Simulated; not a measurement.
# ZrSe2 (model structure): what the settings do to the optical spectrum

How far do the settings move the optical read-outs of ZrSe2 (model structure)? The cell was made here by substitution or stacking, whether or not such a phase is known.

Main program and level: unnamed code; DFT, PBE, plane-wave PAW, default files, scalar-relativistic, independent-particle optical response without local fields.

Most raw output is cut from this account.

In doubt: masses and optical values from hybrid runs of this build are listed as unsure, which bears on optical spectra.

**1. The structure**

The cell holds 3 atoms: 1 Zr and 2 Se. Its edges and angles: a = 3.655 Å, b = 3.655 Å, c = 30.136 Å, α = 90.0°, β = 90.0°, γ = 120.0°. All Ti replaced by Zr in a single layer of TiSe2. Vacuum lies along c. The height across the vacuum is the one that the program set for its solve, not the one typed.

**2. Relaxation**

Spectra hang on bond lengths, so the cell is first brought to its minimum.

This step: DFT, PBE, plane-wave PAW, default files, scalar-relativistic, relaxation.

Contents of input.yaml:

```yaml
crystal:
  lattice:
    - [3.65534, 0.0, 0.0]
    - [-1.82767, 3.1656173, 0.0]
    - [0.0, 0.0, 19.0644416]
  atoms:
    - { symbol: Zr, position: [0.33333333, 0.66666667, 0.5] }
    - { symbol: Se, position: [0.0, 0.0, 0.58308312] }
    - { symbol: Se, position: [0.66666667, 0.33333333, 0.41691688] }
  periodic: [true, true, false]
kpoints:
  mp_grid: { grid: [8, 8, 1] }
scf:
  occupations: { method: fermi_dirac, width: 0.05 }
hamiltonian:
  xc: pbe
  pseudopotentials: { kind: paw }
output:
  forces: true
  stress: true
relax:
  f_tol: 0.02
  max_steps: 50
  cell: {}
```

Launch:

```
$ dft run input.yaml --threads 4 --pin off --max-ram 8192MiB --backend cpu --events-out ev --progress --plain --runs-dir out
```

Elapsed: 5.4 s, on 4 threads of AMD EPYC 9R45, shared host; peak memory 0.79 GiB; 17 s of CPU time.

With the open boundary the program solves in a cell lengthened to 30.1 Å along the normal; volumes below are of that cell.

The steps of the relaxation:

```csv
step,energy less that of the first step (eV),largest force component (eV/Å),volume (Å³)
1,0.0000,0.7093,348.71
2,-0.0388,0.9389,374.39
3,-0.1339,0.0038,382.47
4,-0.1371,0.0036,377.60
5,-0.1371,0.0002,377.05
6*,-0.1378,0.0003,377.05
```

Relaxation steps marked * repeat the geometry before them on a plane-wave basis chosen anew for their cell, so energy and pressure can jump there.

Forces are held to the 12 operations that the run works with; a distortion that breaks them can't arise in this run.

```
cell as run  before  after  change
      a (Å)   3.655  3.801  +4.0 %
      b (Å)   3.655  3.801  +4.0 %
```

The relaxed structure:

```xyz
3
Lattice="3.8010 0.0000 0.0000 -1.9005 3.2917 0.0000 0.0000 0.0000 30.1357" Properties=species:S:1:pos:R:3
Zr    0.0000    2.1945    9.5322
Se    0.0000    0.0000   11.1132
Se    1.9005    1.0972    7.9512
```

The relaxation ends with a largest force component of 3.0e-4 eV/Å.

**3. Spectrum**

The spectrum is a sum over vertical transitions between filled and empty bands at the fixed density, so many empty bands are needed.

This step: DFT, PBE, plane-wave PAW, default files, scalar-relativistic, independent-particle optical response without local fields.

Contents of input.yaml:

```yaml
crystal:
  lattice:
    - [3.8009539186, 0.0, 0.0]
    - [-1.9004769593, 3.2917226521, 0.0]
    - [0.0, 0.0, 18.16]
  atoms:
    - { symbol: Zr, position: [0.3333333333, 0.6666666667, 0.5] }
    - { symbol: Se, position: [0.0, 0.0, 0.5870583617] }
    - { symbol: Se, position: [0.6666666667, 0.3333333333, 0.4129416383] }
kpoints:
  mp_grid: { grid: [8, 8, 1] }
scf:
  occupations: { method: fixed }
hamiltonian:
  xc: pbe
  pseudopotentials: { kind: paw }
output:
  optics:
    e_range: [0, 20]
    de: 0.05
    sigma: 0.1
    nscf_kmesh: { grid: [15, 15, 1] }
    bands: { spectra_wanted_up_to: 20 }
```

Run time: 14 s. Hardware: 4 threads; peak memory 1.5 GiB; 52 s of CPU time.

Read-outs, printed or worked out from the files:

| Item | Value |
| --- | --- |
| static polarisability along x | 7.584 Å |
| onset (0.5 % absorbance, or the direct gap if higher) | 1.126 eV |
| strongest absorbance peak | 1.796 eV |
| peak absorbance | 19.52 % |
| least direct gap on the mesh | 1.126 eV |
| bands summed | 96 |
| spectra valid up to | 25.92 eV |
| program's estimate of the k-sum error in Im epsilon | 0.06 % |
| electrons in the f-sum | 22.88 |

The absorbance of the free sheet, E ∥ x or y has structure finer than the step of the table below, so its rows give means over 0.5 eV, whole bins alone (the curve runs from 0 to 20 eV). Peaks (eV: height): 1.80: 19.5, 4.35: 16.5, 5.70: 16.1, 8.30: 13.6, 9.45: 11.4, 11.15: 10.6, 11.95: 9.98.

Table of absorbance of the free sheet, E ∥ x or y by photon energy; means over each step:

photon energy (eV), absorbance of the free sheet, E ∥ x or y (%) and a bar:
```
      0.5        0.0 
      1.0        0.9 ##
      1.5        9.0 #################
      2.0       12.4 ########################
      2.5        3.8 #######
      3.0        2.5 #####
      3.5        5.3 ##########
      4.0        8.3 ################
      4.5       14.9 #############################
      5.0       15.5 ##############################
      5.5       14.6 ############################
      6.0       12.0 #######################
      6.5        6.9 #############
      7.0        6.8 #############
      7.5        7.2 ##############
      8.0        9.0 #################
      8.5       10.3 ####################
      9.0        8.5 ################
      9.5        9.9 ###################
     10.0        8.0 ################
     10.5        6.9 #############
     11.0        9.4 ##################
     11.5        8.0 ###############
     12.0        9.2 ##################
     12.5        7.1 ##############
     13.0        6.7 #############
     13.5        5.0 ##########
     14.0        4.7 #########
     14.5        5.6 ###########
     15.0        4.1 ########
     15.5        2.4 #####
     16.0        2.7 #####
     16.5        2.7 #####
     17.0        1.9 ####
     17.5        1.9 ####
     18.0        1.9 ####
     18.5        1.7 ###
     19.0        1.4 ###
     19.5        1.3 ##
```

**4. Scissors of 0.5 eV**

The gap is opened by hand; the transitions move up and the static response falls.

input.yaml, as its differences from that of step 3:

```diff
@@ -21,2 +21,3 @@
     sigma: 0.1
+    scissors: 0.5
     nscf_kmesh: { grid: [15, 15, 1] }
```

It took 12 s on 4 threads; peak memory 1.4 GiB; 47 s of CPU time.

Numbers from this step:

| Item | Value |
| --- | --- |
| static polarisability along x | 6.266 Å |
| onset (0.5 % absorbance, or the direct gap if higher) | 1.626 eV |
| strongest absorbance peak | 2.293 eV |
| peak absorbance | 23.50 % |
| least direct gap on the mesh | 1.626 eV |
| bands summed | 93 |
| spectra valid up to | 25.94 eV |
| electrons in the f-sum | 22.78 |

The absorbance of the free sheet has structure finer than the step of the table below, so its rows give means over 1 eV, whole bins alone (the curve runs from 0 to 20 eV). Peaks (eV: height): base run 1.8: 19.5, 4.3: 16.5, 5.7: 16.1, 8.3: 13.6, 9.4: 11.4, 11.2: 10.6, 11.9: 9.98; scissors of 0.5 eV 2.3: 23.5, 4.8: 18.0, 6.2: 17.3, 8.8: 14.3, 9.9: 11.9, 11.7: 11.0.

The runs together. Absorbance of the free sheet against photon energy; means over each step:

| photon energy (eV) | base run (%) | scissors of 0.5 eV (%) |
| --- | --- | --- |
| 1 | 1.57 | 0.00605 |
| 2 | 10.7 | 11.3 |
| 3 | 2.99 | 5.43 |
| 4 | 9.65 | 6.03 |
| 5 | 15.0 | 14.6 |
| 6 | 11.4 | 15.7 |
| 7 | 7.02 | 8.04 |
| 8 | 9.14 | 7.91 |
| 9 | 9.15 | 10.3 |
| 10 | 7.96 | 9.66 |
| 11 | 8.51 | 7.91 |
| 12 | 8.28 | 9.33 |
| 13 | 6.48 | 7.81 |
| 14 | 4.94 | 5.35 |
| 15 | 4.11 | 5.26 |
| 16 | 2.59 | 2.85 |
| 17 | 2.07 | 2.63 |
| 18 | 1.90 | 1.98 |
| 19 | 1.40 | 1.71 |

The static polarisability goes from 7.58 to 6.27 Å, the least direct gap goes from 1.13 to 1.63 eV, the onset goes from 1.13 to 1.63 eV and the strongest peak goes from 1.80 to 2.29 eV, at about the same cost.

**5. Hybrid HSE06**

A hybrid functional mixes in exact exchange, which opens the gap towards quasiparticle values at a higher cost.

This step: DFT, HSE06, plane-wave PAW, default files, scalar-relativistic, independent-particle optical response without local fields.

input.yaml, as its differences from that of step 4:

```diff
@@ -10,7 +10,8 @@
 kpoints:
-  mp_grid: { grid: [8, 8, 1] }
+  mp_grid: { grid: [5, 5, 1] }
 scf:
   occupations: { method: fixed }
+  n_extra_bands: 16
 hamiltonian:
-  xc: pbe
+  xc: hse06
   pseudopotentials: { kind: paw }
@@ -20,5 +21,4 @@
     de: 0.05
-    sigma: 0.1
-    scissors: 0.5
-    nscf_kmesh: { grid: [15, 15, 1] }
-    bands: { spectra_wanted_up_to: 20 }
+    sigma: 0.15
+    nscf_kmesh: { grid: [9, 9, 1] }
+    bands: scf
```

The job ended after 4.1 min (4 threads; peak memory 2.2 GiB; 15 min of CPU time).

This step gave:

| Quantity | Value |
| --- | --- |
| static polarisability along x | 4.819 Å |
| least direct gap on the mesh | 1.883 eV |
| bands summed | 38 |
| spectra valid up to | 8.467 eV |
| electrons in the f-sum | 20.59 |

The sum runs over mesh points 0.21 Å⁻¹ apart with no interpolation, so peaks are partly noise of the mesh and static values carry its error.

The runs together. Absorbance of the free sheet against photon energy; read off at these points:

| photon energy (eV) | base run (%) | hybrid HSE06 (%) |
| --- | --- | --- |
| 0.50 | 0 | 0 |
| 1.00 | 0.118 | 0 |
| 1.50 | 6.89 | 0.00534 |
| 1.80 | 19.5 | 3.09 |
| 2.00 | 11.5 | 2.68 |
| 2.50 | 3.69 | 20.0 |
| 3.00 | 2.25 | 1.65 |
| 3.50 | 5.12 | 9.55 |
| 4.00 | 8.10 | 1.10 |
| 4.35 | 16.5 | 4.02 |
| 4.50 | 14.3 | 4.13 |
| 5.00 | 16.3 | 11.8 |
| 5.50 | 13.4 | 19.6 |
| 5.70 | 16.1 | 10.5 |
| 6.00 | 12.5 | 16.6 |
| 6.50 | 7.01 | 17.5 |
| 7.00 | 6.33 | 11.5 |
| 7.50 | 7.61 | 10.5 |
| 8.00 | 9.38 | 6.46 |
| 8.30 | 13.6 | 7.83 |
| 8.50 | 9.09 | - |
| 9.00 | 7.94 | - |
| 9.50 | 10.9 | - |
| 10.00 | 8.70 | - |
| 10.50 | 6.66 | - |
| 11.00 | 9.66 | - |
| 11.50 | 7.77 | - |
| 12.00 | 9.83 | - |
| 12.50 | 6.74 | - |
| 13.00 | 6.92 | - |
| 13.50 | 4.93 | - |
| 14.00 | 4.21 | - |
| 14.50 | 5.28 | - |
| 15.00 | 4.84 | - |
| 15.50 | 2.25 | - |
| 16.00 | 2.71 | - |
| 16.50 | 2.89 | - |
| 17.00 | 1.81 | - |
| 17.50 | 2.07 | - |
| 18.00 | 2.00 | - |
| 18.50 | 1.64 | - |
| 19.00 | 1.44 | - |
| 19.50 | 1.32 | - |
| 20.00 | 1.67 | - |

The static polarisability goes from 7.58 to 4.82 Å and the least direct gap goes from 1.13 to 1.88 eV, at 18 times the base run's time. The lines are 0.15 eV wide here and 0.1 eV there, which moves peaks by itself. Part of this change is the error of a sum at mesh points without interpolation, not the method.

**6. The ladder**

Times are for 4 threads of AMD EPYC 9R45, shared host. Results by setting:

```
no.                             run  static polarisability along x (Å)  least direct gap on the mesh (eV)     time  memory (GiB)
  1                        spectrum                              7.584                              1.126     14 s           1.5
  2              scissors of 0.5 eV                              6.266                              1.626     12 s           1.4
  3  hybrid HSE06 (k not converged)                              4.819                              1.883  4.1 min           2.2
```

**7. Outcome**

```json
{"static polarisability along x": "7.58 Å", "onset (0.5 % absorbance, or the direct gap if higher)": "1.13 eV", "strongest absorbance peak": "1.80 eV", "peak absorbance": "19.5 %"}
```

In words: The static polarisability moves most in “hybrid HSE06” (-36 %, partly through the sum over k) and “scissors of 0.5 eV” (-17 %). Lines 0.1 eV wide carry a tail of absorption under the direct gap, past the threshold already at 1.05 eV. Across the runs of step 6 the static polarisability along x runs from 4.82 Å (hybrid HSE06 (k not converged)) to 7.58 Å (spectrum), while the wall time spans a factor of 20. Excitons and phonon-assisted transitions are missing, and so are local fields; PBE gaps are as a rule too small, which pulls the onset down and the polarisability up. In the base run ε includes the program's bounded estimate of what the bands above those summed add. In the base run the cell is 18.2 Å high, and the in-plane polarisability is (ε − 1) times that height over 4π; a run in another cell uses its own height.

[Logs are printed without paths, hosts, clocks, repeated set-up lines and the standing remarks that a program may print on its own settings, such as how far it seeks lower states.]

[Hosts, paths, dates, database ids (printed as entryN), source tags and the programs' standing remarks are cut or masked in the printed files.]
